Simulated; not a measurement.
## RbBr (Fm-3m): vibrational entropy S against temperature, fitted and tested on a withheld row

The database entry behind the starting cell differs from later determinations by our own check (about 0.5 % short), so it need not match the best structure at ambient conditions.

System: RbBr (Fm-3m), 1 Rb and 1 Br in the cell. Cell as run: a = 4.715, b = 4.715, c = 4.715 Å, angles 60.0, 60.0, 60.0°, 2 atoms. From the study “Lattice dynamics of RbBr (Fm-3m)”.

Method: DFT LDA, scalar-relativistic, plane waves, norm-conserving pseudopotentials. Settings shared by all rows: cutoff 598.65 eV, 8×8×8 k-mesh, 4×4×4 q-mesh, fixed occupations, PAW set nc. Without the field, the optical modes at Γ form one degenerate level at 99 cm⁻¹. With the macroscopic field of the longitudinal modes the top of the zone-centre spectrum lies at 133 cm⁻¹, against 99 cm⁻¹ without it. These are harmonic frequencies at zero temperature: anharmonic shifts, linewidths and thermal expansion are left out.

Harmonic thermodynamic functions per atom, from the density of states. Interpolated from a 4×4×4 q mesh.

Results; the value marked ? is withheld:

```
temperature (K)  vibrational entropy S (J/mol-atom/K)
              0                                  0.00
             50                                 11.89
            100                                 25.74
            200                                 42.04
            300                                 51.96
            400                                 59.07
            500                                 64.60
            600                                 69.13
            700                                     ?
            800                                 76.29
            900                                 79.22
           1000                                 81.85
```

Q: What vibrational entropy S should the row at temperature = 700 K hold? Fit a suitable law to the other rows.

**Law.** At high temperature the harmonic entropy is S = 3R [ln(T/θ₀) + 1] + b/T², with kθ₀ the geometric mean of ħω, so S − 3R ln T is a straight line in 1/T² (3R = 24.943 J/(mol K), T in K). Only rows from 300 K up are used. In symbols, S − 3R ln T = c0 + c1 (10⁴/T²), with vibrational entropy S in J/mol-atom/K.

**Fit.** Least squares on 7 rows: the means are 0.0399084 for 10⁴/T² and -90.4127 for S − 3R ln T; the sums about the means are Sxx = 0.00797109 and Sxy = 0.0114069. So c1 = Sxy/Sxx = 1.431 and c0 = -90.4127 − c1 × 0.0399084 = -90.4698.

```
temperature (K)    10⁴/T²  S − 3R ln T  computed     fit  computed − fit
            300   0.11111     -90.3117     51.96  51.961          -0.001
            400    0.0625     -90.3775     59.07  59.067           0.003
            500      0.04     -90.4135     64.60  64.601          -0.001
            600  0.027778     -90.4312     69.13  69.131          -0.001
            800  0.015625     -90.4469     76.29  76.290           0.000
            900  0.012346     -90.4549     79.22  79.223          -0.003
           1000      0.01     -90.4529     81.85  81.847           0.003
```

The intercept is 3R (1 − ln θ₀), so θ₀ = exp(1 − c0/3R) = 102 K, or 71 cm⁻¹.

**Prediction.** At temperature = 700 K, 10⁴/T² = 0.020408, the fit gives S − 3R ln T = -90.4406, so the law predicts 72.966 J/mol-atom/K. The computed value is 72.97 J/mol-atom/K, within one unit of its last digit of the prediction. The row lies between fitted rows, so this is an interpolation.

The run (DFPT phonons, LDA, RbBr, 2 atoms, k-mesh 8×8×8, cutoff 598.7 eV, q-mesh 4×4×4) took 73 s on 4 threads of Arm Neoverse V2, shared host.

[Logs are printed without paths, hosts, clocks, repeated set-up lines and the standing remarks that a program may print on its own settings, such as how far it seeks lower states.]

[Hosts, paths, dates, database ids (printed as entryN), source tags and the programs' standing remarks are cut or masked in the printed files.]
